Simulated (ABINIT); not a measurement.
Computed results, one entry a study.

```json
{"subject": "Calcium (Fm-3m): phonons and their coupling to the electrons", "lattice_ang": [[0.0, 2.7639, 2.7639], [2.7639, 0.0, 2.7639], [2.7639, 2.7639, 0.0]], "atoms": [["Ca", 0.0, 0.0, 0.0]], "method": "DFT PBE, scalar-relativistic, plane waves, PseudoDojo norm-conserving pseudopotentials", "program": "ABINIT 10.8.3", "settings_of_one_run": "cutoff 28 Ha, 8×8×8 k-mesh, nonlocal form Legendre, Gaussian occupations, smearing width 0.01 Ha, tolvrs 1.00e-10, 4×4×4 q-mesh", "notes": "The program’s warnings: ASR/=0 not allowed with q/=0 => ASR reset to 0 locally \n. The base run prints -0.37 GPa, mostly the error of a finite basis; the relaxation, with a smoothed and higher cutoff, had brought the cell to rest. These are harmonic frequencies at zero temperature: anharmonic shifts and linewidths and thermal expansion are left out. In a metal the frequencies hang on the k mesh and the smearing, most of all near Kohn anomalies.", "results": {"space_group_after_relaxation": "Fm-3m", "volume_per_atom": "42.2 Å³", "q_mesh": "4×4×4", "lowest_mode_on_the_q_mesh_acoustic_ones_at_the_zone_centre_apart": "53.1 cm⁻¹", "zero_point_energy_per_atom": "20.7 meV", "heat_capacity_at_300_k": "24.3 J/(mol atoms K)", "vibrational_entropy_at_300_k": "42.1 J/(mol atoms K)", "electron_phonon_coupling_constant": "0.142", "logarithmic_mean_frequency_weighted_by_the_coupling": "171.5 K", "density_of_states_at_the_fermi_level": "1.59 states/eV/cell", "imaginary_modes_on_the_q_mesh": "none"}}
```

Measured cost of this study's runs, whether or not they are used above (ABINIT, PBE, Ca, 1 atom), on shared hosts:

| run | k-mesh | cutoff | q-mesh | hardware | runs | wall time |
| --- | --- | --- | --- | --- | --- | --- |
| single point | 6×6×6 | 28 Ha | – | 8 MPI ranks of Arm Neoverse V1 | 1 | 2.7 s |
| relax cell and atoms | 8×8×8 | 35 Ha | – | 8 MPI ranks of Arm Neoverse V1 | 1 | 25 s |
| single point | 8×8×8 | 28 Ha | – | 8 MPI ranks of Arm Neoverse V1 | 1 | 4.8 s |
| zone-centre linear response | 8×8×8 | 28 Ha | – | 8 MPI ranks of Arm Neoverse V1 | 1 | 9.8 s |
| phonons by linear response | 8×8×8 | 28 Ha | 4×4×4 | 8 MPI ranks of Arm Neoverse V1 | 1 | 8.6 min |
| phonon dispersion | 8×8×8 | 28 Ha | 4×4×4 | 1 thread of Arm Neoverse V1 | 1 | 0.51 s |
| phonon density of states | 8×8×8 | 28 Ha | 4×4×4 | 1 thread of Arm Neoverse V1 | 1 | 0.55 s |
| non-self-consistent bands | 24×24×24 | 28 Ha | – | 8 MPI ranks of Arm Neoverse V1 | 1 | 42 s |
| electron-phonon coupling | 24×24×24 | 28 Ha | 4×4×4 | 8 MPI ranks of Arm Neoverse V1 | 3 | 59 s to 3.9 min each |

Each time is that of one step. Some steps read the files of earlier runs, which need not all be listed here.

[Host names and launcher messages were left out of these logs when they were recorded.]

[Logs are printed without paths, hosts, clocks, repeated set-up lines and the standing remarks that a program may print on its own settings, such as how far it seeks lower states.]

[Hosts, paths, dates, database ids (printed as entryN), source tags and the programs' standing remarks are cut or masked in the printed files.]
